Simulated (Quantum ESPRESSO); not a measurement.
The O K edge of atom 2 in LiTiO2 (R-3m), with 3 Ti at 2.06 Å and 3 Li at 2.14 Å (distorted octahedral, site symmetry 3m), was computed in 2 ways: excited-electron core hole (neutral cell) and no core hole. Program and functional: Quantum ESPRESSO XSpectra, LDA + U, Lorentzian half width 0.3 eV up to 4 eV, rising linearly to 2.5 eV at 25 eV; cells of 4 and 16 atoms (the run without a hole in the smaller).

Each run is counted from its own lowest empty level or Fermi level and scaled to a mean of 1 over its first 20 eV.

```
E (eV)  run 1  run 2
  -2.0   0.05   0.05
  -1.0   0.10   0.11
   0.0   0.55   0.64
   1.0   0.94   1.08
   2.0   0.70   0.79
   3.0   1.95   2.07
   4.0   0.69   0.62
   5.0   1.03   0.52
   6.0   1.49   0.84
   7.0   1.66   1.16
   8.0   1.82   1.31
   9.0   1.66   1.61
  10.0   1.21   1.59
  11.0   1.12   1.37
  12.0   1.09   1.40
  13.0   0.84   1.21
  14.0   0.64   0.90
  15.0   0.57   0.71
  16.0   0.56   0.64
  17.0   0.54   0.60
  18.0   0.52   0.55
  19.0   0.49   0.50
  20.0   0.48   0.46
  21.0   0.51   0.45
  22.0   0.56   0.47
  23.0   0.61   0.50
  24.0   0.66   0.52
  25.0   0.73   0.55
  26.0   0.80   0.59
  27.0   0.88   0.65
  28.0   0.93   0.71
  29.0   0.95   0.77
  30.0   0.96   0.81
  31.0   0.93   0.85
  32.0   0.86   0.86
```

**Question.** Which run is which?

Run 1: excited-electron core hole (neutral cell) (area from −2 to 6 eV 6.6, main maxima 0.8 eV (0.96), 3.1 eV (2.01) and 8.3 eV (1.87)). Run 2: no core hole (area from −2 to 6 eV 6.1, main maxima 0.9 eV (1.08), 3.2 eV (2.29), 9.5 eV (1.68) and 12.0 eV (1.40)). With each curve scaled to its own mean, the area from −2 to 6 eV with the hole is 6.6 against 6.1, and the centre of weight from −1 to 20 eV moves by -0.5 eV (first and strongest maxima below 20 eV: 0.9 eV (1.08), 3.2 eV (2.29), 9.5 eV (1.68) and 12.0 eV (1.40) without the hole, 0.8 eV (0.96), 3.1 eV (2.01) and 8.3 eV (1.87) with it); the shape changes all the same, by 28 % r.m.s.

Wall times in the study that this comes from, which may hold more runs than are used here (LDA+U, LiTiO2, cutoff 52 Ry), on shared hosts:

| program | run | atoms | k-mesh | core hole | hardware | wall time |
| --- | --- | --- | --- | --- | --- | --- |
| Quantum ESPRESSO's pw.x | SCF | 4 | 11×11×11 | – | 4 MPI ranks of Arm Neoverse V2 | 3.3 min |
| Quantum ESPRESSO's xspectra.x | a stored spectrum broadened anew | 4 | 12×12×12 | – | 1 thread of Arm Neoverse V2 | 33 s |
| Quantum ESPRESSO's pw.x | SCF | 16 | 5×5×5 | XCH | 4 MPI ranks of Arm Neoverse V2 | 6.6 min |
| Quantum ESPRESSO's xspectra.x | a stored spectrum broadened anew | 16 | 6×6×6 | XCH | 1 thread of Arm Neoverse V2 | 6.2 s |

Each time is that of one step. Some steps read the files of earlier runs, which need not all be listed here.

[Banner, clock and machine lines of the logs are left out without a mark of their own.]

[Logs are printed without paths, hosts, clocks, repeated set-up lines and the standing remarks that a program may print on its own settings, such as how far it seeks lower states.]

[Hosts, paths, dates, database ids (printed as entryN), source tags and the programs' standing remarks are cut or masked in the printed files.]

[Lists of maxima count a maximum above −3 eV only where it reaches 4 % of the highest in the window and stands out from its surroundings by 2 % of it (1.5 % where it reaches 55 %); shoulders and weaker maxima are passed over, and of the rest the first, up to two pre-edge ones and the few strongest are named.]

[This study's Quantum ESPRESSO runs used version 7.5.]
